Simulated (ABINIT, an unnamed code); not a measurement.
# A GW chain in ABINIT: InS (Pnnm), part 2 of 3

How does a plane-wave GW calculation on InS (Pnnm) run from the first input to the gap?

ABINIT 10.8.3; LDA and many-body steps on it, plane waves. Known limits of the many-body steps: not at the basis limit; no spin-orbit coupling; coarse k mesh.

So far. Step 2 (Ground state): The gap is indirect, with the least direct gap 0.79 eV higher.

The database entry behind the starting cell differs from later determinations by our own check (old, unrefined inner coordinates), so it need not match the best structure at ambient conditions.

## 3. Bands along the symmetry lines

Level of this step: DFT, LDA, plane waves, norm-conserving pseudopotentials (ABINIT).

The cheap functional maps the bands first; the places of the edges decide which points the dearer methods must see.

Contents of run.abi:

```
acell 3*1.0 Angstrom
rprim 
  4.443000000000 0.000000000000 0.000000000000
  0.000000000000 10.642000000000 0.000000000000
  0.000000000000 0.000000000000 3.940000000000
ntypat 2
znucl 49 16
natom 8
typat 1 1 1 1 2 2 2 2
xred 
  0.125000000000 0.121000000000 0.000000000000
  0.875000000000 0.879000000000 0.000000000000
  0.625000000000 0.379000000000 0.500000000000
  0.375000000000 0.621000000000 0.500000000000
  0.995000000000 0.355000000000 0.000000000000
  0.005000000000 0.645000000000 0.000000000000
  0.495000000000 0.145000000000 0.500000000000
  0.505000000000 0.855000000000 0.500000000000
pp_dirpath "pseudos"
pseudos "In.upf, S.upf"
ecut 33
iscf -2
irdden 1
kptopt 0
nkpt 52
kpt 
  0.00000000 0.00000000 0.00000000
  0.12500000 0.00000000 0.00000000
  0.25000000 0.00000000 0.00000000
  0.37500000 0.00000000 0.00000000
  0.50000000 0.00000000 0.00000000
  0.50000000 0.12500000 0.00000000
  0.50000000 0.25000000 0.00000000
  0.50000000 0.37500000 0.00000000
  0.50000000 0.50000000 0.00000000
  0.37500000 0.50000000 0.00000000
  0.25000000 0.50000000 0.00000000
  0.12500000 0.50000000 0.00000000
  0.00000000 0.50000000 0.00000000
  0.00000000 0.37500000 0.00000000
  0.00000000 0.25000000 0.00000000
  0.00000000 0.12500000 0.00000000
  0.00000000 0.00000000 0.00000000
  0.00000000 0.00000000 0.12500000
  0.00000000 0.00000000 0.25000000
  0.00000000 0.00000000 0.37500000
  0.00000000 0.00000000 0.50000000
  0.12500000 0.00000000 0.50000000
  0.25000000 0.00000000 0.50000000
  0.37500000 0.00000000 0.50000000
  0.50000000 0.00000000 0.50000000
  0.50000000 0.12500000 0.50000000
  0.50000000 0.25000000 0.50000000
  0.50000000 0.37500000 0.50000000
  0.50000000 0.50000000 0.50000000
  0.37500000 0.50000000 0.50000000
  0.25000000 0.50000000 0.50000000
  0.12500000 0.50000000 0.50000000
  0.00000000 0.50000000 0.50000000
  0.00000000 0.37500000 0.50000000
  0.00000000 0.25000000 0.50000000
  0.00000000 0.12500000 0.50000000
  0.00000000 0.00000000 0.50000000
  0.50000000 0.00000000 0.00000000
  0.50000000 0.00000000 0.12500000
  0.50000000 0.00000000 0.25000000
  0.50000000 0.00000000 0.37500000
  0.50000000 0.00000000 0.50000000
  0.00000000 0.50000000 0.00000000
  0.00000000 0.50000000 0.12500000
  0.00000000 0.50000000 0.25000000
  0.00000000 0.50000000 0.37500000
  0.00000000 0.50000000 0.50000000
  0.50000000 0.50000000 0.00000000
  0.50000000 0.50000000 0.12500000
  0.50000000 0.50000000 0.25000000
  0.50000000 0.50000000 0.37500000
  0.50000000 0.50000000 0.50000000
istwfk *1
nband 61
nbdbuf 2
tolwfr 1e-08
nstep 40
prtwf 0
prtvol 0
indata_prefix "in"
outdata_prefix "out"
tmpdata_prefix "tmp"
```

Run with:

```bash
$ OMP_NUM_THREADS=1 mpirun -n 4 abinit run.abi > log
```

Numbers of over 12 decimals in the logs are rounded to 6 here.

The program printed:

```text
.Version 10.8.3 of ABINIT. v10.8.2 released Aug 2026.

 Symmetries : space group Pn n m (# 58); Bravais oP (primitive ortho.)
[... echo of the input left out ...]
== DATASET  1 ==================================================================
-   mpi_nproc: 4, omp_nthreads: 1 (-1 if OMP is not activated)

--- !DatasetInfo
iteration_state: {dtset: 1, }
dimensions: {natom: 8, nkpt: 52, mband: 61, nsppol: 1, nspinor: 1, nspden: 1, mpw: 11428, }
cutoff_energies: {ecut:  33.0, pawecutdg:  -1.0, }
electrons: {nelect:   1.08000000E+02, charge:   0.00000000E+00, occopt:   1.00000000E+00, tsmear:   1.00000000E-02, }

 Real(R)+Recip(G) space primitive vectors, cartesian coordinates (Bohr,Bohr^-1):
 R(1)=  8.3960532  0.0000000  0.0000000  G(1)=  0.1191036  0.0000000  0.0000000
 R(2)=  0.0000000 20.1104654  0.0000000  G(2)=  0.0000000  0.0497254  0.0000000
 R(3)=  0.0000000  0.0000000  7.4455209  G(3)=  0.0000000  0.0000000  0.1343089
 Unit cell volume ucvol=  1.2571653E+03 bohr^3
 Angles (23,13,12)=  9.00000000E+01  9.00000000E+01  9.00000000E+01 degrees

 getcut: wavevector=  0.0000  0.0000  0.0000  ngfft=  45 108  40
         ecut(hartree)=     33.000   => boxcut(ratio)=   2.02654

--- Pseudopotential description ------------------------------------------------
- In Generated using ONCVPSP code by D. R. Hamann
- 49.00000  21.00000  180309                  znucl, zion, pspdat
12 -1012 2 -1 1894                            pspcod,pspxc,lmax,lloc,mmax
     nproj     2     2     2
  pspatm : epsatm=   33.93291270
         --- l  ekb(1:nproj) -->
             0    8.377455   -0.565121
             1    2.447487   -1.211193
             2   -3.400789   -0.970230
 pspatm: atomic psp has been read  and splines computed

- S Generated using ONCVPSP code by D. R. Hamann
- 16.00000   6.00000  180309                  znucl, zion, pspdat
12 -1012 2 -1 1132                            pspcod,pspxc,lmax,lloc,mmax
     nproj     2     2     2
  pspatm : epsatm=    8.64647033
         --- l  ekb(1:nproj) -->
[...]
pspatm: atomic psp has been read  and splines computed

--------------------------------------------------------------------------------

================================================================================
 prteigrs : about to open file out_EIG
 Non-SCF case, kpt    1 (  0.00000  0.00000  0.00000), residuals and eigenvalues=
  3.38E-09  5.82E-09  5.53E-09  3.12E-09  9.83E-09  6.58E-09  7.63E-09  1.63E-09
  5.73E-09  9.34E-09  1.73E-09  2.42E-09  9.10E-09  1.87E-09  8.14E-09  7.12E-09
  8.07E-09  1.76E-09  3.31E-09  4.21E-09  3.04E-09  5.90E-09  4.12E-09  8.01E-09
[...]
6.80E-09  2.92E-09  3.67E-09  1.08E-08  1.20E-05
 -4.0240E+00 -4.0239E+00 -4.0239E+00 -4.0239E+00 -2.5027E+00 -2.5027E+00
 -2.5027E+00 -2.5027E+00 -2.5024E+00 -2.5024E+00 -2.5024E+00 -2.5024E+00
 -2.5011E+00 -2.5011E+00 -2.5003E+00 -2.5003E+00 -3.4314E-01 -3.4029E-01
[...]
2.2449E-01  2.2449E-01  3.3675E-01  3.3675E-01  3.4830E-01  3.4830E-01
  4.1031E-01

--- !ResultsGS
iteration_state: {dtset: 1, }
comment   : Summary of ground state results
lattice_vectors:
- [  8.3960532,   0.0000000,   0.0000000, ]
- [  0.0000000,  20.1104654,   0.0000000, ]
- [  0.0000000,   0.0000000,   7.4455209, ]
lattice_lengths: [   8.39605,   20.11047,    7.44552, ]
lattice_angles: [ 90.000,  90.000,  90.000, ] # degrees, (23, 13, 12)
lattice_volume:   1.2571653E+03
convergence: {deltae:  0.000E+00, res2:  0.000E+00, residm:  9.990E-09, diffor:  0.000E+00, }
etotal    :  -8.41780827E+02
entropy   :   0.00000000E+00
fermie    :   1.86750392E-01
cartesian_stress_tensor: null
pressure_GPa: null
xred      :
- [  1.2500E-01,   1.2100E-01,   0.0000E+00, In]
- [  8.7500E-01,   8.7900E-01,   0.0000E+00, In]
- [  6.2500E-01,   3.7900E-01,   5.0000E-01, In]
- [  3.7500E-01,   6.2100E-01,   5.0000E-01, In]
- [  9.9500E-01,   3.5500E-01,   0.0000E+00,  S]
- [  5.0000E-03,   6.4500E-01,   0.0000E+00,  S]
- [  4.9500E-01,   1.4500E-01,   5.0000E-01,  S]
- [  5.0500E-01,   8.5500E-01,   5.0000E-01,  S]
cartesian_forces: null
force_length_stats: {min: null, max: null, mean: null, }

 Integrated electronic density in atomic spheres:
 ------------------------------------------------
 Atom  Sphere_radius  Integrated_density
[...]
================================================================================

 ----iterations are completed or convergence reached----

 Mean square residual over all n,k,spin=   50.976E-10; max=  99.898E-10
 reduced coordinates (array xred) for    8 atoms
[...]
0.495000000000      0.145000000000      0.500000000000
       0.505000000000      0.855000000000      0.500000000000

 cartesian coordinates (angstrom) at end:
    1      0.555375     1.287682     0.000000
    2      3.887625     9.354318     0.000000
    3      2.776875     4.033318     1.970000
[...]
7      2.199285     1.543090     1.970000
    8      2.243715     9.098910     1.970000
 length scales=  1.889726125908  1.889726125908  1.889726125908 bohr
              =  1.000000000000  1.000000000000  1.000000000000 angstroms
 prteigrs : about to open file out_EIG
 Eigenvalues (hartree) for nkpt=  52  k points:
 kpt#   1, nband= 61, wtk=  1.00000, kpt=  0.0000  0.0000  0.0000 (reduced coord)
[...]
kpt#   2, nband= 61, wtk=  1.00000, kpt=  0.1250  0.0000  0.0000 (reduced coord)
[...]
kpt#   3, nband= 61, wtk=  1.00000, kpt=  0.2500  0.0000  0.0000 (reduced coord)
[...]
kpt#  51, nband= 61, wtk=  1.00000, kpt=  0.5000  0.5000  0.3750 (reduced coord)
[...]
0.34121    0.34121    0.34207    0.34207    0.41420
 kpt#  52, nband= 61, wtk=  1.00000, kpt=  0.5000  0.5000  0.5000 (reduced coord)
[...]
-0.01441   -0.01441   -0.01154   -0.01154    0.04576    0.04576    0.05402    0.05402
   0.08956    0.08956    0.09038    0.09038    0.15473    0.15473    0.22449    0.22449
   0.33675    0.33675    0.34830    0.34830    0.41031

== END DATASET(S) ==============================================================
================================================================================

 -outvars: echo values of variables after computation  --------
            nband          61
             nkpt          52
          spgroup          58
 [... the other variables as echoed above ...]

 Calculation completed.
```

This step gave:

```
gap                        : 0.5502 eV
k of the valence top       : 0.375, 0, 0
k of the conduction bottom : 0, 0.375, 0
least direct gap           : 1.364 eV
```

The gap is 0.550 eV, −0.477 eV from the run before at this level.

The electronic bands at the labelled points (eV, zero at the top of the highest filled band):

```csv
point,band 51,band 52,band 53,band 54,band 55,band 56,band 57,band 58
Γ,-1.87,-1.38,-1.26,-1.03,1.08,2.23,2.99,3.26
halfway,-1.31,-1.27,-1.18,-0.53,1.76,2.20,2.71,3.02
X,-0.85,-0.85,-0.36,-0.36,1.69,1.69,2.92,2.92
halfway,-1.17,-1.17,-0.27,-0.27,1.66,1.66,2.87,2.87
S,-1.60,-1.60,-0.21,-0.21,1.60,1.60,2.94,2.94
halfway,-1.46,-1.46,-0.61,-0.61,1.36,1.36,2.76,2.76
Y,-1.50,-1.50,-1.18,-1.18,0.87,0.87,3.37,3.37
halfway,-1.73,-1.45,-1.32,-0.78,0.59,1.76,3.17,3.65
Γ,-1.87,-1.38,-1.26,-1.03,1.08,2.23,2.99,3.26
halfway,-1.55,-1.31,-1.25,-1.06,2.10,2.32,2.53,3.28
Z,-1.18,-1.18,-0.98,-0.98,1.79,1.79,2.65,2.65
halfway,-1.97,-1.97,-1.35,-1.35,2.24,2.24,2.74,2.74
U,-2.69,-2.69,-2.06,-2.06,1.94,1.94,3.69,3.69
halfway,-2.52,-2.52,-1.62,-1.62,1.40,1.40,3.77,3.77
R,-2.83,-2.83,-1.08,-1.08,0.81,0.81,3.87,3.87
halfway,-1.83,-1.83,-1.17,-1.17,1.36,1.36,3.08,3.08
T,-1.40,-1.40,-0.94,-0.94,1.74,1.74,2.59,2.59
halfway,-1.28,-1.28,-0.96,-0.96,1.79,1.79,2.57,2.57
Z,-1.18,-1.18,-0.98,-0.98,1.79,1.79,2.65,2.65
jump to X,-0.85,-0.85,-0.36,-0.36,1.69,1.69,2.92,2.92
halfway,-1.51,-1.51,-0.98,-0.98,2.22,2.22,3.29,3.29
U,-2.69,-2.69,-2.06,-2.06,1.94,1.94,3.69,3.69
jump to Y,-1.50,-1.50,-1.18,-1.18,0.87,0.87,3.37,3.37
halfway,-1.68,-1.68,-0.81,-0.81,1.43,1.43,3.09,3.09
T,-1.40,-1.40,-0.94,-0.94,1.74,1.74,2.59,2.59
jump to S,-1.60,-1.60,-0.21,-0.21,1.60,1.60,2.94,2.94
```

## 4. Empty states on the mesh, 4×1×4 mesh, 317 bands

The sums over transitions need many empty states on a uniform mesh; this step solves for them.

Contents of run.abi:

```
acell 3*1.0 Angstrom
rprim 
  4.443000000000 0.000000000000 0.000000000000
  0.000000000000 10.642000000000 0.000000000000
  0.000000000000 0.000000000000 3.940000000000
ntypat 2
znucl 49 16
natom 8
typat 1 1 1 1 2 2 2 2
xred 
  0.125000000000 0.121000000000 0.000000000000
  0.875000000000 0.879000000000 0.000000000000
  0.625000000000 0.379000000000 0.500000000000
  0.375000000000 0.621000000000 0.500000000000
  0.995000000000 0.355000000000 0.000000000000
  0.005000000000 0.645000000000 0.000000000000
  0.495000000000 0.145000000000 0.500000000000
  0.505000000000 0.855000000000 0.500000000000
pp_dirpath "pseudos"
pseudos "In.upf, S.upf"
ecut 33
ngkpt 4 1 4
nshiftk 1
shiftk 0 0 0
kptopt 1
chksymbreak 0
iscf -2
irdden 1
istwfk *1
nband 317
nbdbuf 28
tolwfr 1e-09
nstep 60
prtvol 0
indata_prefix "in"
outdata_prefix "out"
tmpdata_prefix "tmp"
```

The program printed:

```text
.Version 10.8.3 of ABINIT. v10.8.2 released Aug 2026.

 Symmetries : space group Pn n m (# 58); Bravais oP (primitive ortho.)
[... echo of the input left out ...]
== DATASET  1 ==================================================================
-   mpi_nproc: 4, omp_nthreads: 1 (-1 if OMP is not activated)

--- !DatasetInfo
iteration_state: {dtset: 1, }
dimensions: {natom: 8, nkpt: 9, mband: 317, nsppol: 1, nspinor: 1, nspden: 1, mpw: 11428, }
cutoff_energies: {ecut:  33.0, pawecutdg:  -1.0, }
electrons: {nelect:   1.08000000E+02, charge:   0.00000000E+00, occopt:   1.00000000E+00, tsmear:   1.00000000E-02, }

 Real(R)+Recip(G) space primitive vectors, cartesian coordinates (Bohr,Bohr^-1):
 R(1)=  8.3960532  0.0000000  0.0000000  G(1)=  0.1191036  0.0000000  0.0000000
 R(2)=  0.0000000 20.1104654  0.0000000  G(2)=  0.0000000  0.0497254  0.0000000
 R(3)=  0.0000000  0.0000000  7.4455209  G(3)=  0.0000000  0.0000000  0.1343089
 Unit cell volume ucvol=  1.2571653E+03 bohr^3
 Angles (23,13,12)=  9.00000000E+01  9.00000000E+01  9.00000000E+01 degrees

 getcut: wavevector=  0.0000  0.0000  0.0000  ngfft=  45 108  40
         ecut(hartree)=     33.000   => boxcut(ratio)=   2.02654

--- Pseudopotential description ------------------------------------------------
- In Generated using ONCVPSP code by D. R. Hamann
- 49.00000  21.00000  180309                  znucl, zion, pspdat
12 -1012 2 -1 1894                            pspcod,pspxc,lmax,lloc,mmax
     nproj     2     2     2
  pspatm : epsatm=   33.93291270
         --- l  ekb(1:nproj) -->
             0    8.377455   -0.565121
             1    2.447487   -1.211193
             2   -3.400789   -0.970230
 pspatm: atomic psp has been read  and splines computed

- S Generated using ONCVPSP code by D. R. Hamann
- 16.00000   6.00000  180309                  znucl, zion, pspdat
12 -1012 2 -1 1132                            pspcod,pspxc,lmax,lloc,mmax
     nproj     2     2     2
  pspatm : epsatm=    8.64647033
         --- l  ekb(1:nproj) -->
[...]
pspatm: atomic psp has been read  and splines computed

--------------------------------------------------------------------------------

================================================================================
 prteigrs : about to open file out_EIG
 Non-SCF case, kpt    1 (  0.00000  0.00000  0.00000), residuals and eigenvalues=
  9.57E-10  1.57E-10  1.70E-10  7.62E-10  7.62E-10  6.45E-10  7.49E-10  6.41E-10
  5.11E-10  7.23E-10  6.37E-10  6.14E-10  6.05E-10  6.75E-10  8.95E-10  6.51E-10
  1.29E-10  1.54E-10  1.76E-10  1.21E-10  9.82E-11  1.14E-10  8.60E-11  9.39E-11
[...]
2.66E-04  1.17E-04  1.29E-04  5.56E-04  1.55E-04
 -4.0240E+00 -4.0239E+00 -4.0239E+00 -4.0239E+00 -2.5027E+00 -2.5027E+00
 -2.5027E+00 -2.5027E+00 -2.5024E+00 -2.5024E+00 -2.5024E+00 -2.5024E+00
 -2.5011E+00 -2.5011E+00 -2.5003E+00 -2.5003E+00 -3.4314E-01 -3.4029E-01
[...]
2.4943E+00  2.4989E+00  2.5141E+00  2.5150E+00  2.5177E+00  2.5181E+00
  2.5300E+00  2.5384E+00  2.5518E+00  2.5597E+00  2.5613E+00  2.5623E+00
  2.5699E+00  2.5720E+00  2.5747E+00  2.5768E+00  2.6046E+00
 prteigrs : prtvol=0 or 1, do not print more k-points.

--- !ResultsGS
iteration_state: {dtset: 1, }
comment   : Summary of ground state results
lattice_vectors:
- [  8.3960532,   0.0000000,   0.0000000, ]
- [  0.0000000,  20.1104654,   0.0000000, ]
- [  0.0000000,   0.0000000,   7.4455209, ]
lattice_lengths: [   8.39605,   20.11047,    7.44552, ]
lattice_angles: [ 90.000,  90.000,  90.000, ] # degrees, (23, 13, 12)
lattice_volume:   1.2571653E+03
convergence: {deltae:  0.000E+00, res2:  0.000E+00, residm:  9.984E-10, diffor:  0.000E+00, }
etotal    :  -8.41780827E+02
entropy   :   0.00000000E+00
fermie    :   1.86750392E-01
cartesian_stress_tensor: null
pressure_GPa: null
xred      :
- [  1.2500E-01,   1.2100E-01,   0.0000E+00, In]
- [  8.7500E-01,   8.7900E-01,   0.0000E+00, In]
- [  6.2500E-01,   3.7900E-01,   5.0000E-01, In]
- [  3.7500E-01,   6.2100E-01,   5.0000E-01, In]
- [  9.9500E-01,   3.5500E-01,   0.0000E+00,  S]
- [  5.0000E-03,   6.4500E-01,   0.0000E+00,  S]
- [  4.9500E-01,   1.4500E-01,   5.0000E-01,  S]
- [  5.0500E-01,   8.5500E-01,   5.0000E-01,  S]
cartesian_forces: null
force_length_stats: {min: null, max: null, mean: null, }

 Integrated electronic density in atomic spheres:
 ------------------------------------------------
 Atom  Sphere_radius  Integrated_density
[...]
================================================================================

 ----iterations are completed or convergence reached----

 Mean square residual over all n,k,spin=   35.168E-11; max=  99.835E-11
 reduced coordinates (array xred) for    8 atoms
[...]
0.495000000000      0.145000000000      0.500000000000
       0.505000000000      0.855000000000      0.500000000000

 cartesian coordinates (angstrom) at end:
    1      0.555375     1.287682     0.000000
    2      3.887625     9.354318     0.000000
    3      2.776875     4.033318     1.970000
[...]
7      2.199285     1.543090     1.970000
    8      2.243715     9.098910     1.970000
 length scales=  1.889726125908  1.889726125908  1.889726125908 bohr
              =  1.000000000000  1.000000000000  1.000000000000 angstroms
 prteigrs : about to open file out_EIG
 Eigenvalues (hartree) for nkpt=   9  k points:
 kpt#   1, nband=317, wtk=  0.06250, kpt=  0.0000  0.0000  0.0000 (reduced coord)
[...]
2.46737    2.48241    2.48501    2.48919    2.49427    2.49890    2.51407    2.51503
   2.51773    2.51810    2.52995    2.53838    2.55176    2.55968    2.56129    2.56229
   2.56987    2.57201    2.57466    2.57677    2.60465
 prteigrs : prtvol=0 or 1, do not print more k-points.

== END DATASET(S) ==============================================================
================================================================================

 -outvars: echo values of variables after computation  --------
            nband         317
             nkpt           9
          spgroup          58
 [... the other variables as echoed above ...]

 Calculation completed.
```

Numbers from this step:

```
gap                                                           : 1.442 eV
k of the valence top                                          : 0.5, 0, 0
k of the conduction bottom                                    : 0, 0, 0
least direct gap                                              : 2.052 eV
k points computed                                             : 9
lowest point of the top converged band, above the valence top : 59.3649 eV
```

On this mesh the gap is 1.442 eV. The earlier step found 1.027 eV, so this mesh misses an edge.

[end of part 2 of 3]

[Paths, hosts, dates, memory and timing lines, banners, echoed tables and standing remarks are left out of the program output.]

[Logs are printed without paths, hosts, clocks, repeated set-up lines and the standing remarks that a program may print on its own settings, such as how far it seeks lower states.]

[Runs of the session that timed out or met a known fault of the program may be left out.]

[Hosts, paths, dates, database ids (printed as entryN), source tags and the programs' standing remarks are cut or masked in the printed files.]

[G0W0 gaps are taken among the corrected bands and points alone; a level outside them can change the order at an edge.]

[Where the unnamed code stands beside ABINIT at settings called matched, ABINIT's density can come from a denser mesh and the files from another edition; pairs whose starting gaps differed by over 0.03 eV were left out, so agreement reads better than it is.]
